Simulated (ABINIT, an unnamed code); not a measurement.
# Excitons of BaTe (Fm-3m): kernels and approximations, part 2 of 3

Aim: the absorption spectrum of BaTe (Fm-3m) with electron-hole interaction, and what each part of the kernel does.

ABINIT 10.8.3.22 (patched build) and the unnamed code; PBE and many-body steps on it, plane waves. Known limits of the many-body steps: not at the basis limit; exchange with frozen shells missing; no spin-orbit coupling; coarse k mesh; bindings not settled in the k mesh.

So far. Step 5 (Excitons): The lowest state lies at 2.678 eV, 0.321 eV under the direct gap. Step 6 (Triplet (no exchange term)): The lowest triplet lies at 2.557 eV; without spin-orbit coupling triplets are dark, so no spectrum is read.

The database entry behind the starting cell differs from later determinations by our own check (about 0.2 % short), so it need not match the best structure at ambient conditions.

## Step 7: Beyond Tamm-Dancoff

Level of this step: Bethe-Salpeter equation on PBE with a scissors shift, plane waves, norm-conserving pseudopotentials (ABINIT).

Input file run.abi:

```
acell 3*1.0 Angstrom
rprim 
  -0.000000000000 3.493000000000 3.493000000000
  3.493000000000 -0.000000000000 3.493000000000
  3.493000000000 3.493000000000 -0.000000000000
ntypat 2
znucl 56 52
natom 2
typat 1 2
xred 
  0.000000000000 0.000000000000 0.000000000000
  0.500000000000 0.500000000000 0.500000000000
pp_dirpath "pseudos"
pseudos "Ba.upf, Te.upf"
ecut 34
ngkpt 2 2 2
nshiftk 1
shiftk 0 0 0
kptopt 1
chksymbreak 0
istwfk *1
occopt 1
irdwfk 1
optdriver 99
bs_calctype 1
mbpt_sciss 1.085 eV
bs_loband 11
nband 19
bs_exchange_term 1
bs_coulomb_term 11
bs_coupling 1
bs_algorithm 1
bs_freq_mesh 0 7 0.05 eV
zcut 0.15 eV
ecuteps 3.6
ecutwfn 17
inclvkb 2
irdscr 1
indata_prefix "in"
outdata_prefix "out"
tmpdata_prefix "tmp"
```

Command:

```bash
$ abinit run.abi > log
```

Numbers of over 12 decimals in the logs are rounded to 6 here.

The program printed:

```text
.Version 10.8.3.22 of ABINIT. v10.8.2 released Aug 2026.

 Symmetries : space group Fm -3 m (#225); Bravais cF (face-center cubic)
[... echo of the input left out ...]
== DATASET  1 ==================================================================
-   mpi_nproc: 1, omp_nthreads: -1 (-1 if OMP is not activated)

--- !DatasetInfo
iteration_state: {dtset: 1, }
dimensions: {natom: 2, nkpt: 3, mband: 19, nsppol: 1, nspinor: 1, nspden: 1, mpw: 1964, }
cutoff_energies: {ecut:  17.0, pawecutdg:  -1.0, }
electrons: {nelect:   2.60000000E+01, charge:   0.00000000E+00, occopt:   1.00000000E+00, tsmear:   1.00000000E-02, }

 Exciton: Calculation of dielectric properties by solving the Bethe-Salpeter equation
 in frequency domain and reciprocal space on a transitions basis set.
 Based on a program developed by L. Reining, V. Olevano, F. Sottile,
 S. Albrecht, and G. Onida. Incorporated in ABINIT by M. Giantomassi.

.Using double precision arithmetic ; gwpc =  8

[... cell and pseudopotentials left out ...]
--------------------------------------------------------------------------------

 ==== K-mesh for the wavefunctions ====
 Number of points in the irreducible wedge :     3
[... list of points left out ...]
 Together with 48 symmetry operations and time-reversal symmetry
 yields     8 points in the full Brillouin Zone.

 ==== Q-mesh for the screening function ====
 Number of points in the irreducible wedge :     3
[... list of points left out ...]
 Together with 48 symmetry operations and time-reversal symmetry
 yields     8 points in the full Brillouin Zone.

 vcoul_init : cutoff-mode = AUXILIARY_FUNCTION
 q-points for optical limit:   1
     1)      0.000010    0.000020    0.000030
 setmesh: FFT mesh size selected  =    25x   25x   25
[...]
q = (  0.000000  1.213073  0.000000) [r.l.u.]
 q = (  0.000000  0.000000  1.213073) [r.l.u.]
 q = (  0.000000  1.050552  1.050552) [r.l.u.]
 q = (  1.050552  0.000000  1.050552) [r.l.u.]
 q = (  1.050552  1.050552  0.000000) [r.l.u.]
 Number of electrons calculated from density =   25.8915; Expected =   26.0000
 average of density, n =  0.045013
 r_s =    1.7439
 omega_plasma =   20.4655 [eV]

. Writing resonant excitonic Hamiltonian on file out_BSR; file size=   0.00 [Gb].
. Writing coupling excitonic Hamiltonian on file out_BSC; file size=   0.00 [Gb].
. Direct diagonalization of the full excitonic Hamiltonian, Matrix size= 288
. Using LAPACK sequential version to solve FHv = ev with H positive definite.
 First excitonic eigenvalue:    2.68 [eV].
 Last  excitonic eigenvalue:   10.03 [eV].

 GW  direct gap       3.00  0.00 [eV]
 EXC direct gap       2.68  0.00 [eV]
 EXC binding energy   0.32  0.00 [eV]

 Excitonic eigenvalues up to the GW energy gap [eV]
145 (  2.68  0.00)
146 (  2.68  0.00)
147 (  2.68  0.00)
148 (  2.73  0.00)
149 (  2.76  0.00)
150 (  2.76  0.00)

 Macroscopic dielectric function:
 omega [eV] <KS_RPA_nlf>  <GW_RPA_nlf>  <BSE>
   0.0000  13.2718   0.0000   9.9019   0.0000   9.8168   0.0000
   0.0500  13.2764   0.0282   9.9034   0.0088   9.8186   0.0107
   0.1000  13.2902   0.0565   9.9078   0.0177   9.8239   0.0214
[...]
0.4000  13.5763   0.2418   9.9965   0.0725   9.9315   0.0883
   0.4500  13.6608   0.2774  10.0220   0.0821   9.9627   0.1003

 Writing KS-RPA macroscopic dielectric function without local fields to file: out_RPA_NLF_MDF
 Writing GW-RPA macroscopic dielectric function without local fields to file: out_GW_NLF_MDF
 Writing EXC Macroscopic dielectric function to file: out_EXC_MDF

== END DATASET(S) ==============================================================
================================================================================

 -outvars: echo values of variables after computation  --------
           etotal      0.0000000000E+00
            nband          19
             nkpt           3
          spgroup         225
 [... the other variables as echoed above ...]

 Calculation completed.
```

Hardware: 1 MPI rank of Arm Neoverse V2, shared host.

Numbers from this step:

```
direct gap of the transition levels              : 2.999 eV
transitions in the window                        : 144
lowest state                                     : 2.68 eV
binding of the lowest state below the direct gap : 0.3193 eV
Coulomb term of one mesh cell                    : 0.4062 eV
```

The binding is 0.79 times the screened Coulomb term of one mesh cell (0.41 eV), so it is not shown settled.

The lowest state lies at 2.680 eV, 0.319 eV under the direct gap.

The ε₂ has structure finer than the step of the table below, so its rows give means over 0.25 eV, whole bins alone (the curve runs from 0 to 6.95 eV). Peaks (eV: height): BSE 2.750: 30.9, 3.700: 27.4, 4.450: 19.3, 5.850: 22.7; no electron-hole interaction 3.000: 32.4, 4.050: 29.8, 4.650: 18.8, 6.150: 22.3; Kohn-Sham, no shift 1.900: 32.0, 2.950: 29.8, 3.600: 18.6, 5.050: 22.3, 6.750: 7.94.

Mean over the three Cartesian directions of q; broadening 0.15 eV; transition window only. Limits: finite bands, cutoff and mesh; exchange with frozen shells missing; no spin-orbit coupling; coarse k mesh; exciton not shown settled in the k mesh. Table of ε₂ by photon energy; means over each step:

```csv
photon energy (eV),BSE,no electron-hole interaction,"Kohn-Sham, no shift"
0.25,0.0543,0.0447,0.146
0.50,0.113,0.0923,0.318
0.75,0.182,0.147,0.559
1.00,0.269,0.212,0.961
1.25,0.388,0.298,1.80
1.50,0.569,0.417,4.32
1.75,0.876,0.597,16.5
2.00,1.49,0.905,23.4
2.25,3.14,1.52,7.38
2.50,10.3,3.15,5.41
2.75,25.6,10.2,13.0
3.00,10.3,26.6,24.0
3.25,5.63,10.8,10.4
3.50,11.6,5.29,14.8
3.75,22.7,8.62,10.0
4.00,9.31,24.1,3.65
4.25,10.8,13.7,2.87
4.50,15.0,11.9,4.49
4.75,4.96,14.0,13.4
5.00,2.69,4.74,21.0
5.25,2.97,2.90,16.4
5.50,6.91,3.57,7.66
5.75,18.8,9.15,3.91
6.00,13.5,19.9,3.38
6.25,4.91,18.8,3.60
6.50,3.33,10.9,3.74
6.75,3.77,4.41,6.90
```

## Step 8: RPA with local fields (no direct term)

Edit run.abi of step 7 so:

```diff
@@ -29,6 +29,6 @@
 bs_exchange_term 1
-bs_coulomb_term 11
-bs_coupling 1
-bs_algorithm 1
-bs_freq_mesh 0 7 0.05 eV
+bs_coulomb_term 0
+bs_coupling 0
+bs_algorithm 2
+bs_freq_mesh 0 9 0.05 eV
 zcut 0.15 eV
@@ -38,2 +38,4 @@
 irdscr 1
+bs_haydock_niter 300
+bs_haydock_tol -0.02 0
 indata_prefix "in"
```

Command:

```bash
$ abinit run.abi > log
```

The program printed:

```text
.Version 10.8.3.22 of ABINIT. v10.8.2 released Aug 2026.

 Symmetries : space group Fm -3 m (#225); Bravais cF (face-center cubic)
[... echo of the input left out ...]
== DATASET  1 ==================================================================
-   mpi_nproc: 1, omp_nthreads: -1 (-1 if OMP is not activated)

--- !DatasetInfo
iteration_state: {dtset: 1, }
dimensions: {natom: 2, nkpt: 3, mband: 19, nsppol: 1, nspinor: 1, nspden: 1, mpw: 1964, }
cutoff_energies: {ecut:  17.0, pawecutdg:  -1.0, }
[...]
0.0500  13.2764   0.0282   9.9034   0.0088   9.0097   0.0068
   0.1000  13.2902   0.0565   9.9078   0.0177   9.0131   0.0136
[...]
0.4000  13.5763   0.2418   9.9965   0.0725   9.0813   0.0556
   0.4500  13.6608   0.2774  10.0220   0.0821   9.1009   0.0630

== END DATASET(S) ==============================================================
================================================================================

 -outvars: echo values of variables after computation  --------
           etotal      0.0000000000E+00
            nband          19
             nkpt           3
          spgroup         225
 [... the other variables as echoed above ...]

 Calculation completed.
```

This step gave:

| Property | Result |
| --- | --- |
| direct gap of the transition levels | 2.999 eV |
| transitions in the window | 144 |

The ε₂ has structure finer than the step of the table below, so its rows give means over 0.2 eV, whole bins alone (the curve runs from 0 to 9 eV). Peaks (eV: height): BSE 3.10: 24.7, 4.10: 26.9, 4.75: 14.9, 6.30: 25.1, 7.95: 10.5; no electron-hole interaction 3.00: 32.4, 4.05: 29.8, 4.65: 18.8, 6.15: 22.3, 7.85: 8.07; Kohn-Sham, no shift 1.90: 32.0, 2.95: 29.8, 3.60: 18.6, 5.05: 22.3, 6.75: 7.94, 8.05: 7.66.

Mean over the three Cartesian directions of q; broadening 0.15 eV; transition window only. Limits: finite bands, cutoff and mesh; exchange with frozen shells missing; no spin-orbit coupling; coarse k mesh. ε₂ against photon energy; means over each step:

```csv
photon energy (eV),BSE,no electron-hole interaction,"Kohn-Sham, no shift"
0.2,0.0274,0.0356,0.115
0.4,0.0557,0.0726,0.243
0.6,0.0863,0.113,0.401
0.8,0.120,0.158,0.618
1.0,0.160,0.212,0.953
1.2,0.208,0.278,1.55
1.4,0.268,0.363,2.85
1.6,0.347,0.478,6.70
1.8,0.456,0.643,21.1
2.0,0.618,0.900,24.1
2.2,0.881,1.34,8.68
2.4,1.37,2.24,5.16
2.6,2.45,4.54,6.50
2.8,5.77,13.0,16.3
3.0,17.6,28.4,25.3
3.2,17.2,13.5,11.3
3.4,6.43,5.92,11.0
3.6,4.53,5.43,16.6
3.8,6.96,10.4,7.50
4.0,18.8,25.4,3.57
4.2,20.1,16.5,2.81
4.4,8.42,9.41,3.37
4.6,8.95,15.7,6.42
4.8,13.2,11.6,16.2
5.0,5.88,4.59,21.2
5.2,2.89,2.97,17.7
5.4,2.27,2.99,11.5
5.6,2.55,4.60,4.99
5.8,4.06,11.4,3.75
6.0,9.32,20.1,3.31
6.2,20.7,20.2,3.74
6.4,23.8,14.7,3.35
6.6,15.6,6.93,4.72
6.8,6.66,4.02,7.25
7.0,5.28,3.39,3.71
7.2,4.42,3.69,1.63
7.4,3.80,3.42,1.14
7.6,4.01,3.75,1.25
7.8,7.01,6.85,2.40
8.0,9.11,5.41,6.26
8.2,3.99,2.21,4.39
8.4,1.77,1.26,1.48
8.6,1.17,1.14,0.716
8.8,1.04,1.69,0.445
```

## Step 9: Dielectric constant by perturbation theory

This step: unnamed code; DFT, PBE, linear response to an electric field, plane waves, PAW.

ε∞ sets how strongly the crystal screens. Perturbation theory gives it with local fields and without a sum over empty bands.

Input file input.yaml:

```yaml
crystal:
  lattice:
    - [0.0, 3.493, 3.493]
    - [3.493, 0.0, 3.493]
    - [3.493, 3.493, 0.0]
  atoms:
    - { symbol: Ba, position: [0.0, 0.0, 0.0] }
    - { symbol: Te, position: [0.5, 0.5, 0.5] }
kpoints:
  mp_grid: { grid: [6, 6, 6] }
hamiltonian:
  xc: pbe
scf:
  occupations: { method: fixed }
dielectric: {}
```

Command:

```bash
$ dft run input.yaml --threads 1 --pin off --max-ram 1382MiB --backend cpu --events-out ev --progress --plain --runs-dir out
```

The program printed:

```text
Engine: dft, aarch64-unknown-linux-gnu
Pseudopotentials: kind: paw
Pseudopotential: Ba, paw, valence charge 10, recommended cutoff 420 eV (normal), Ba.paw
Pseudopotential: Te, paw, valence charge 16, recommended cutoff 420 eV (normal), Te.paw
Functional definition: PBE
  parameter kappa = 0.804
  parameter beta = 0.066725
  exchange = pbe_x(kappa = kappa, mu = beta*pi^2/3)
  correlation = pbe_c(beta = beta)
[...]
site 0:
         2.57906   -0.00000    0.00000
         0.00000    2.57906    0.00000
        -0.00000    0.00000    2.57906
    site 1:
        -2.57906    0.00000   -0.00000
        -0.00000   -2.57906   -0.00000
         0.00000   -0.00000   -2.57906
  Z* charge neutrality: 3.899e-3 e pre-enforcement
  solved inside a basis spanned on kpoints, on 6×6×6 k-points, its susceptibility summed on 10×10×10: ε∞ is read to err by 1.9e-2, Z* by 2.0e-2 e (field_mesh: kpoints solves on kpoints); Z* is corrected for what the basis lacks
[key lines of the parts left out:]
SCF converged after 6 iterations
Free energy (F): -12933.128548 eV
Fermi energy:    6.451791 eV
```

Elapsed: 35 s, on 1 thread; peak memory 0.5 GiB.

The field response gives a mean ε∞ of 6.03, which the model screening below takes as its input.

## Step 10: Model screening

This step: ABINIT 10.8.3.22 (patched build); Bethe-Salpeter equation on PBE with a scissors shift, plane waves, norm-conserving pseudopotentials.

Edit run.abi of step 8 so:

```diff
@@ -29,3 +29,3 @@
 bs_exchange_term 1
-bs_coulomb_term 0
+bs_coulomb_term 21
 bs_coupling 0
@@ -37,3 +37,4 @@
 inclvkb 2
-irdscr 1
+mdf_epsinf 6.03
+irdden 1
 bs_haydock_niter 300
```

Command:

```bash
$ abinit run.abi > log
```

The program printed:

```text
.Version 10.8.3.22 of ABINIT. v10.8.2 released Aug 2026.

 Symmetries : space group Fm -3 m (#225); Bravais cF (face-center cubic)
[... echo of the input left out ...]
== DATASET  1 ==================================================================
-   mpi_nproc: 1, omp_nthreads: -1 (-1 if OMP is not activated)

--- !DatasetInfo
iteration_state: {dtset: 1, }
dimensions: {natom: 2, nkpt: 3, mband: 19, nsppol: 1, nspinor: 1, nspden: 1, mpw: 1964, }
cutoff_energies: {ecut:  17.0, pawecutdg:  -1.0, }
[...]
0.0500  13.2764   0.0282   9.9034   0.0088  11.1402   0.0144
   0.1000  13.2902   0.0565   9.9078   0.0177  11.1473   0.0288
[...]
0.4000  13.5763   0.2418   9.9965   0.0725  11.2922   0.1197
   0.4500  13.6608   0.2774  10.0220   0.0821  11.3343   0.1362

== END DATASET(S) ==============================================================
================================================================================

 -outvars: echo values of variables after computation  --------
           etotal      0.0000000000E+00
            nband          19
             nkpt           3
          spgroup         225
 [... the other variables as echoed above ...]

 Calculation completed.
```

Numbers from this step:

- direct gap of the transition levels: 2.999 eV
- transitions in the window: 144
- Coulomb term of one mesh cell: 0.7700 eV

## Step 11: Empty states on the mesh, 4×4×4 mesh, 27 bands

This step: DFT, PBE, plane waves, norm-conserving pseudopotentials.

Input file run.abi:

```
acell 3*1.0 Angstrom
rprim 
  -0.000000000000 3.493000000000 3.493000000000
  3.493000000000 -0.000000000000 3.493000000000
  3.493000000000 3.493000000000 -0.000000000000
ntypat 2
znucl 56 52
natom 2
typat 1 2
xred 
  0.000000000000 0.000000000000 0.000000000000
  0.500000000000 0.500000000000 0.500000000000
pp_dirpath "pseudos"
pseudos "Ba.upf, Te.upf"
ecut 34
ngkpt 4 4 4
nshiftk 1
shiftk 0.11 0.21 0.31
kptopt 3
chksymbreak 0
iscf -2
irdden 1
istwfk *1
nband 27
nbdbuf 4
tolwfr 1e-09
nstep 60
prtvol 0
indata_prefix "in"
outdata_prefix "out"
tmpdata_prefix "tmp"
```

Command:

```bash
$ abinit run.abi > log
```

The program printed:

```text
.Version 10.8.3.22 of ABINIT. v10.8.2 released Aug 2026.

 Symmetries : space group Fm -3 m (#225); Bravais cF (face-center cubic)
[... echo of the input left out ...]
== DATASET  1 ==================================================================
-   mpi_nproc: 1, omp_nthreads: -1 (-1 if OMP is not activated)

--- !DatasetInfo
iteration_state: {dtset: 1, }
dimensions: {natom: 2, nkpt: 64, mband: 27, nsppol: 1, nspinor: 1, nspden: 1, mpw: 5485, }
cutoff_energies: {ecut:  34.0, pawecutdg:  -1.0, }
[...]
-0.31212   -0.21579    0.12597    0.13117    0.13240    0.24096    0.24505    0.24531
   0.24910    0.26742    0.27336    0.39375    0.55907    0.56334    0.58207    0.59386
   0.62093    0.62726    0.69210
 prteigrs : prtvol=0 or 1, do not print more k-points.

== END DATASET(S) ==============================================================
================================================================================

 -outvars: echo values of variables after computation  --------
            nband          27
             nkpt          64
          spgroup         225
 [... the other variables as echoed above ...]

 Calculation completed.
```

This step gave:

| Property | Result |
| --- | --- |
| gap | 1.631 eV |
| k of the valence top | 0.0275, 0.0525, 0.0775 |
| k of the conduction bottom | 0.0275, -0.4475, -0.4225 |
| least direct gap | 1.986 eV |
| k points computed | 64 |
| lowest point of the top converged band, above the valence top | 9.656 eV |

On this mesh the gap is 1.631 eV.

## Step 12: Denser, shifted k mesh (4×4×4)

This step: Bethe-Salpeter equation on PBE with a scissors shift, plane waves, norm-conserving pseudopotentials.

Edit run.abi of step 11 so:

```diff
@@ -20,10 +20,23 @@
 chksymbreak 0
-iscf -2
+istwfk *1
+occopt 1
+irdwfk 1
+optdriver 99
+bs_calctype 1
+mbpt_sciss 1.085 eV
+bs_loband 11
+nband 19
+bs_exchange_term 1
+bs_coulomb_term 21
+bs_coupling 0
+bs_algorithm 2
+bs_freq_mesh 0 9 0.05 eV
+zcut 0.15 eV
+ecuteps 3
+ecutwfn 17
+inclvkb 2
+mdf_epsinf 6.03
 irdden 1
-istwfk *1
-nband 27
-nbdbuf 4
-tolwfr 1e-09
-nstep 60
-prtvol 0
+bs_haydock_niter 300
+bs_haydock_tol -0.02 0
 indata_prefix "in"
```

Command:

```bash
$ abinit run.abi > log
```

The program printed:

```text
.Version 10.8.3.22 of ABINIT. v10.8.2 released Aug 2026.

 Symmetries : space group Fm -3 m (#225); Bravais cF (face-center cubic)
[... echo of the input left out ...]
== DATASET  1 ==================================================================
-   mpi_nproc: 1, omp_nthreads: -1 (-1 if OMP is not activated)

--- !DatasetInfo
iteration_state: {dtset: 1, }
dimensions: {natom: 2, nkpt: 64, mband: 19, nsppol: 1, nspinor: 1, nspden: 1, mpw: 1943, }
cutoff_energies: {ecut:  17.0, pawecutdg:  -1.0, }
[...]
0.0500   6.1932   0.0061   5.0759   0.0025   5.5174   0.0036
   0.1000   6.1962   0.0122   5.0772   0.0050   5.5192   0.0071
[...]
0.4000   6.2576   0.0507   5.1022   0.0203   5.5549   0.0291
   0.4500   6.2754   0.0576   5.1094   0.0230   5.5652   0.0329

== END DATASET(S) ==============================================================
================================================================================

 -outvars: echo values of variables after computation  --------
           etotal      0.0000000000E+00
            nband          19
             nkpt          64
          spgroup         225
 [... the other variables as echoed above ...]

 Calculation completed.
```

Numbers from this step:

| Item | Value |
| --- | --- |
| direct gap of the transition levels | 3.071 eV |
| transitions in the window | 1152 |
| Coulomb term of one mesh cell | 0.3850 eV |

## Step 13: Empty states on the mesh, 4×4×4 mesh, 27 bands

This step: DFT, PBE, plane waves, norm-conserving pseudopotentials.

Edit run.abi of step 12 so:

```diff
@@ -20,23 +20,10 @@
 chksymbreak 0
+iscf -2
+irdden 1
 istwfk *1
-occopt 1
-irdwfk 1
-optdriver 99
-bs_calctype 1
-mbpt_sciss 1.085 eV
-bs_loband 11
-nband 19
-bs_exchange_term 1
-bs_coulomb_term 21
-bs_coupling 0
-bs_algorithm 2
-bs_freq_mesh 0 9 0.05 eV
-zcut 0.15 eV
-ecuteps 3
-ecutwfn 17
-inclvkb 2
-mdf_epsinf 6.03
-irdden 1
-bs_haydock_niter 300
-bs_haydock_tol -0.02 0
+nband 27
+nbdbuf 4
+tolwfr 1e-09
+nstep 60
+prtvol 0
 indata_prefix "in"
```

Command:

```bash
$ abinit run.abi > log
```

The program printed:

```text
.Version 10.8.3.22 of ABINIT. v10.8.2 released Aug 2026.

 Symmetries : space group Fm -3 m (#225); Bravais cF (face-center cubic)
[... echo of the input left out ...]
== DATASET  1 ==================================================================
-   mpi_nproc: 1, omp_nthreads: -1 (-1 if OMP is not activated)

--- !DatasetInfo
iteration_state: {dtset: 1, }
dimensions: {natom: 2, nkpt: 64, mband: 27, nsppol: 1, nspinor: 1, nspden: 1, mpw: 5485, }
cutoff_energies: {ecut:  34.0, pawecutdg:  -1.0, }
[...]
-0.31212   -0.21579    0.12597    0.13117    0.13240    0.24096    0.24505    0.24531
   0.24910    0.26742    0.27336    0.39375    0.55907    0.56334    0.58207    0.59386
   0.62093    0.62726    0.69210
 prteigrs : prtvol=0 or 1, do not print more k-points.

== END DATASET(S) ==============================================================
================================================================================

 -outvars: echo values of variables after computation  --------
            nband          27
             nkpt          64
          spgroup         225
 [... the other variables as echoed above ...]

 Calculation completed.
```

This step gave:

| Item | Value |
| --- | --- |
| gap | 1.631 eV |
| k of the valence top | 0.0275, 0.0525, 0.0775 |
| k of the conduction bottom | 0.0275, -0.4475, -0.4225 |
| least direct gap | 1.986 eV |
| k points computed | 64 |
| lowest point of the top converged band, above the valence top | 9.656 eV |

On this mesh the gap is 1.631 eV.

[end of part 2 of 3]

[Paths, hosts, dates, memory and timing lines, banners, echoed tables and standing remarks are left out of the program output.]

[Logs are printed without paths, hosts, clocks, repeated set-up lines and the standing remarks that a program may print on its own settings, such as how far it seeks lower states.]

[Runs of the session that timed out or met a known fault of the program may be left out.]

[Hosts, paths, dates, database ids (printed as entryN), source tags and the programs' standing remarks are cut or masked in the printed files.]

[G0W0 gaps are taken among the corrected bands and points alone; a level outside them can change the order at an edge.]

[Where the unnamed code stands beside ABINIT at settings called matched, ABINIT's density can come from a denser mesh and the files from another edition; pairs whose starting gaps differed by over 0.03 eV were left out, so agreement reads better than it is.]
